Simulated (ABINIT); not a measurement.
**Quasiparticle gap of AlP (F-43m) in ABINIT**

Wanted: ground state, empty states, screening and self-energy for AlP (F-43m).

Program: ABINIT 10.8.3. Level of theory: LDA and many-body steps on it, plane waves. Results are calculated unless marked as measured.

## Step 1: The starting structure

The structure is cubic, space group F-43m (No. 216). The conventional cell has a = 5.473 Å, b = 5.473 Å, c = 5.473 Å, α = 90.00°, β = 90.00°, γ = 90.00°. Al has 4 P at 2.37 Å nearest. P has 4 Al at 2.37 Å nearest. Farther neighbours are not listed.

The cell and positions are those that the Materials Project relaxed with its own functionals (PBE, PBE+U or r2SCAN), kept fixed.

## Step 2: Ground state

This step: ABINIT 10.8.3; DFT, LDA, plane waves, norm-conserving pseudopotentials.

The ground-state density comes first.

Input file run.abi:

```
acell 3*1.0 Angstrom
rprim 
  -0.000000000000 2.736483713000 2.736483713000
  2.736483713000 -0.000000000000 2.736483713000
  2.736483713000 2.736483713000 -0.000000000000
ntypat 2
znucl 13 15
natom 2
typat 1 2
xred 
  0.000000000000 0.000000000000 0.000000000000
  0.750000000000 0.750000000000 0.750000000000
pp_dirpath "pseudos"
pseudos "Al.upf, P.upf"
ecut 18
ngkpt 6 6 6
nshiftk 1
shiftk 0 0 0
kptopt 1
chksymbreak 0
nband 9
occopt 1
tolvrs 1e-10
nstep 60
prtwf 0
indata_prefix "in"
outdata_prefix "out"
tmpdata_prefix "tmp"
```

On the command line:

```
$ OMP_NUM_THREADS=1 mpirun -n 4 abinit run.abi > log
```

Numbers of over 12 decimals in the logs are rounded to 6 here.

The log of the run:

```text
.Version 10.8.3 of ABINIT. v10.8.2 released Aug 2026.

 Symmetries : space group F-4 3 m (#216); Bravais cF (face-center cubic)
================================================================================
 Values of the parameters that define the memory need of the present run
     intxc =       0    ionmov =       0      iscf =       7    lmnmax =       6
     lnmax =       6     mgfft =      30  mpssoang =       3    mqgrid =    3001
     natom =       2  nloc_mem =       1    nspden =       1   nspinor =       1
    nsppol =       1      nsym =      24    n1xccc =    2501    ntypat =       2
    occopt =       1   xclevel =       1
-    mband =           9        mffmem =           1         mkmem =           4
       mpw =        1018          nfft =       27000          nkpt =          16
================================================================================
  Rough estimation (10% accuracy) of disk space for files :
================================================================================

--------------------------------------------------------------------------------
------------- Echo of variables that govern the present computation ------------
--------------------------------------------------------------------------------
 -outvars: echo values of preprocessed input variables --------
            acell      1.8897261259E+00  1.8897261259E+00  1.8897261259E+00 Bohr

      chksymbreak           0
             ecut      1.80000000E+01 Hartree
-          fftalg         312

              ixc       -1012
              kpt      0.00000000E+00  0.00000000E+00  0.00000000E+00
                       1.66666667E-01  0.00000000E+00  0.00000000E+00
                       3.33333333E-01  0.00000000E+00  0.00000000E+00
                       5.00000000E-01  0.00000000E+00  0.00000000E+00
                       1.66666667E-01  1.66666667E-01  0.00000000E+00
                       3.33333333E-01  1.66666667E-01  0.00000000E+00
                       5.00000000E-01  1.66666667E-01  0.00000000E+00
                      -3.33333333E-01  1.66666667E-01  0.00000000E+00
                      -1.66666667E-01  1.66666667E-01  0.00000000E+00
   [... 5 further rows ...]
                      -3.33333333E-01  3.33333333E-01  1.66666667E-01
                      -3.33333333E-01  5.00000000E-01  1.66666667E-01
         kptrlatt        6    0    0      0    6    0      0    0    6
          kptrlen      4.38791275E+01
P           mkmem           4
            natom           2
            nband           9
            ngfft          30      30      30
             nkpt          16
            nstep          60
             nsym          24
           ntypat           2
              occ      2.000000  2.000000  2.000000  2.000000  0.000000  0.000000
[...]
prtwf           0
            rprim     -0.0000000000E+00  2.7364837130E+00  2.7364837130E+00
[...]
spgroup         216

           tolvrs      1.00000000E-10

             xred      0.0000000000E+00  0.0000000000E+00  0.0000000000E+00
[...]
znucl       13.00000   15.00000

================================================================================

 chkinp: Checking input parameters for consistency.

================================================================================
== DATASET  1 ==================================================================
-   mpi_nproc: 4, omp_nthreads: 1 (-1 if OMP is not activated)

--- !DatasetInfo
iteration_state: {dtset: 1, }
dimensions: {natom: 2, nkpt: 16, mband: 9, nsppol: 1, nspinor: 1, nspden: 1, mpw: 1018, }
cutoff_energies: {ecut:  18.0, pawecutdg:  -1.0, }
electrons: {nelect:   8.00000000E+00, charge:   0.00000000E+00, occopt:   1.00000000E+00, tsmear:   1.00000000E-02, }

 Real(R)+Recip(G) space primitive vectors, cartesian coordinates (Bohr,Bohr^-1):
 R(1)=  0.0000000  5.1712048  5.1712048  G(1)= -0.0966893  0.0966893  0.0966893
 R(2)=  5.1712048  0.0000000  5.1712048  G(2)=  0.0966893 -0.0966893  0.0966893
 R(3)=  5.1712048  5.1712048  0.0000000  G(3)=  0.0966893  0.0966893 -0.0966893
 Unit cell volume ucvol=  2.7657008E+02 bohr^3
 Angles (23,13,12)=  6.00000000E+01  6.00000000E+01  6.00000000E+01 degrees

 getcut: wavevector=  0.0000  0.0000  0.0000  ngfft=  30  30  30
         ecut(hartree)=     18.000   => boxcut(ratio)=   2.15028

--- Pseudopotential description ------------------------------------------------
- Al Generated using ONCVPSP code by D. R. Hamann
- 13.00000   3.00000  180309                  znucl, zion, pspdat
12 -1012 2 -1 1854                            pspcod,pspxc,lmax,lloc,mmax
     nproj     2     2     2
  pspatm : epsatm=    0.57439143
         --- l  ekb(1:nproj) -->
[...]
pspatm: atomic psp has been read  and splines computed

- P Generated using ONCVPSP code by D. R. Hamann
- 15.00000   5.00000  180309                  znucl, zion, pspdat
12 -1012 2 -1 1298                            pspcod,pspxc,lmax,lloc,mmax
     nproj     2     2     2
  pspatm : epsatm=    7.03163270
         --- l  ekb(1:nproj) -->
[...]
2   -3.024864   -0.802189
 pspatm: atomic psp has been read  and splines computed

   6.08481930E+01                                ecore*ucvol(ha*bohr**3)
--------------------------------------------------------------------------------

_setup2: Arith. and geom. avg. npw (full set) are    1007.847    1007.817

================================================================================

--- !BeginCycle
iteration_state: {dtset: 1, }
solver: {iscf: 7, nstep: 60, nline: 4, wfoptalg: 0, }
tolerances: {tolvrs: 1.00E-10, }

     iter   Etot(hartree)      deltaE(h)  residm     vres2
 ETOT  1  -9.343761    -9.344E+00 2.859E-02 3.860E+01
 ETOT  2  -9.360909    -1.715E-02 9.911E-04 2.039E+00
 ETOT  3  -9.361593    -6.836E-04 3.335E-04 4.189E-02
 ETOT  4  -9.361600    -6.885E-06 1.103E-03 9.162E-04
 ETOT  5  -9.361600    -9.322E-08 9.697E-05 7.425E-06
 ETOT  6  -9.361600    -5.763E-10 3.860E-04 3.800E-07
 ETOT  7  -9.361600    -3.869E-11 1.529E-04 4.277E-09
 ETOT  8  -9.361600    -9.752E-13 1.984E-04 3.312E-11

 At SCF step    8       vres2   =  3.31E-11 < tolvrs=  1.00E-10 =>converged.

 Cartesian components of stress tensor (hartree/bohr^3)
  sigma(1 1)=  7.34972801E-05  sigma(3 2)=  0.00000000E+00
  sigma(2 2)=  7.34972801E-05  sigma(3 1)=  0.00000000E+00
  sigma(3 3)=  7.34972801E-05  sigma(2 1)=  0.00000000E+00

--- !ResultsGS
iteration_state: {dtset: 1, }
comment   : Summary of ground state results
lattice_vectors:
- [ -0.0000000,   5.1712048,   5.1712048, ]
- [  5.1712048,  -0.0000000,   5.1712048, ]
- [  5.1712048,   5.1712048,  -0.0000000, ]
lattice_lengths: [   7.31319,    7.31319,    7.31319, ]
lattice_angles: [ 60.000,  60.000,  60.000, ] # degrees, (23, 13, 12)
lattice_volume:   2.7657008E+02
convergence: {deltae: -9.752E-13, res2:  3.312E-11, residm:  1.984E-04, diffor: null, }
etotal    :  -9.36159986E+00
entropy   :   0.00000000E+00
fermie    :   1.48008836E-01
cartesian_stress_tensor: # hartree/bohr^3
- [  7.34972801E-05,   0.00000000E+00,   0.00000000E+00, ]
- [  0.00000000E+00,   7.34972801E-05,   0.00000000E+00, ]
- [  0.00000000E+00,   0.00000000E+00,   7.34972801E-05, ]
pressure_GPa:  -2.1624E+00
xred      :
- [  0.0000E+00,   0.0000E+00,   0.0000E+00, Al]
- [  7.5000E-01,   7.5000E-01,   7.5000E-01,  P]
cartesian_forces: # hartree/bohr
- [ -0.00000000E+00,  -0.00000000E+00,  -0.00000000E+00, ]
- [ -0.00000000E+00,  -0.00000000E+00,  -0.00000000E+00, ]
force_length_stats: {min:   0.00000000E+00, max:   0.00000000E+00, mean:   0.00000000E+00, }

 Integrated electronic density in atomic spheres:
 ------------------------------------------------
 Atom  Sphere_radius  Integrated_density
    1        2.00000          0.94135514
    2        2.00000          2.87064761
================================================================================

 ----iterations are completed or convergence reached----

 Mean square residual over all n,k,spin=   22.743E-07; max=  19.841E-05
 reduced coordinates (array xred) for    2 atoms
       0.000000000000      0.000000000000      0.000000000000
       0.750000000000      0.750000000000      0.750000000000
 rms dE/dt=  0.0000E+00; max dE/dt=  0.0000E+00; dE/dt below (all hartree)
    1       0.000000000000      0.000000000000      0.000000000000
    2       0.000000000000      0.000000000000      0.000000000000

 cartesian coordinates (angstrom) at end:
    1      0.000000     0.000000     0.000000
    2      4.104726     4.104726     4.104726

 cartesian forces (hartree/bohr) at end:
    1     -0.000000    -0.000000    -0.000000
    2     -0.000000    -0.000000    -0.000000
 frms,max,avg= 0.0000000E+00 0.0000000E+00   0.000E+00  0.000E+00  0.000E+00 h/b

 cartesian forces (eV/Angstrom) at end:
    1     -0.000000    -0.000000    -0.000000
    2     -0.000000    -0.000000    -0.000000
 frms,max,avg= 0.0000000E+00 0.0000000E+00   0.000E+00  0.000E+00  0.000E+00 e/A
 length scales=  1.889726125908  1.889726125908  1.889726125908 bohr
              =  1.000000000000  1.000000000000  1.000000000000 angstroms
 prteigrs : about to open file out_EIG
 Fermi (or HOMO) energy (hartree) =   0.14801   Average Vxc (hartree)=  -0.33906
 Eigenvalues (hartree) for nkpt=  16  k points:
 kpt#   1, nband=  9, wtk=  0.00463, kpt=  0.0000  0.0000  0.0000 (reduced coord)
  -0.27364    0.14801    0.14801    0.14801    0.25926    0.31210    0.31210    0.31210
   0.47124
 prteigrs : prtvol=0 or 1, do not print more k-points.

--- !EnergyTerms
iteration_state     : {dtset: 1, }
comment             : Components of total free energy in Hartree
kinetic             :  3.39034140928129E+00
hartree             :  9.22128625343265E-01
xc                  : -3.16702049060161E+00
Ewald energy        : -8.69929725170264E+00
psp_core            :  2.20010032409473E-01
local_psp           : -3.52719096566228E+00
non_local_psp       :  1.49942878581539E+00
total_energy        : -9.36159985511711E+00
total_energy_eV     : -2.54742109537911E+02
band_energy         : -1.23324736195207E-01

 Cartesian components of stress tensor (hartree/bohr^3)
  sigma(1 1)=  7.34972801E-05  sigma(3 2)=  0.00000000E+00
  sigma(2 2)=  7.34972801E-05  sigma(3 1)=  0.00000000E+00
  sigma(3 3)=  7.34972801E-05  sigma(2 1)=  0.00000000E+00

-Cartesian components of stress tensor (GPa)         [Pressure= -2.1624E+00 GPa]
- sigma(1 1)=  2.16236464E+00  sigma(3 2)=  0.00000000E+00
- sigma(2 2)=  2.16236464E+00  sigma(3 1)=  0.00000000E+00
- sigma(3 3)=  2.16236464E+00  sigma(2 1)=  0.00000000E+00

== END DATASET(S) ==============================================================
================================================================================

 -outvars: echo values of variables after computation  --------
           etotal     -9.3615998551E+00
            nband           9
             nkpt          16
          spgroup         216
 [... the other variables as echoed above ...]

 Calculation completed.
```

The job ended after 3.2 s (4 MPI ranks of Arm Neoverse V1, shared host; peak memory 0.24 GiB; 13 s of CPU time).

Numbers from this step:

```yaml
total_energy: -254.7421 eV
gap: 1.463 eV
k_of_the_valence_top: 0, 0, 0
k_of_the_conduction_bottom: 0.5, 0.5, 0
least_direct_gap: 3.027 eV
pressure: -2.162 GPa
```

The gap is indirect, with the least direct gap 1.56 eV higher.

The cutoff was set for levels, not for stress, so the pressure can be off by some GPa.

[end of part 1 of 3]

[Paths, hosts, dates, memory and timing lines, banners, echoed tables and standing remarks are left out of the program output.]

[Logs are printed without paths, hosts, clocks, repeated set-up lines and the standing remarks that a program may print on its own settings, such as how far it seeks lower states.]

[Runs of the session that timed out or met a known fault of the program may be left out.]

[Hosts, paths, dates, database ids (printed as entryN), source tags and the programs' standing remarks are cut or masked in the printed files.]

[G0W0 gaps are taken among the corrected bands and points alone; a level outside them can change the order at an edge.]

[Where the unnamed code stands beside ABINIT at settings called matched, ABINIT's density can come from a denser mesh and the files from another edition; pairs whose starting gaps differed by over 0.03 eV were left out, so agreement reads better than it is.]
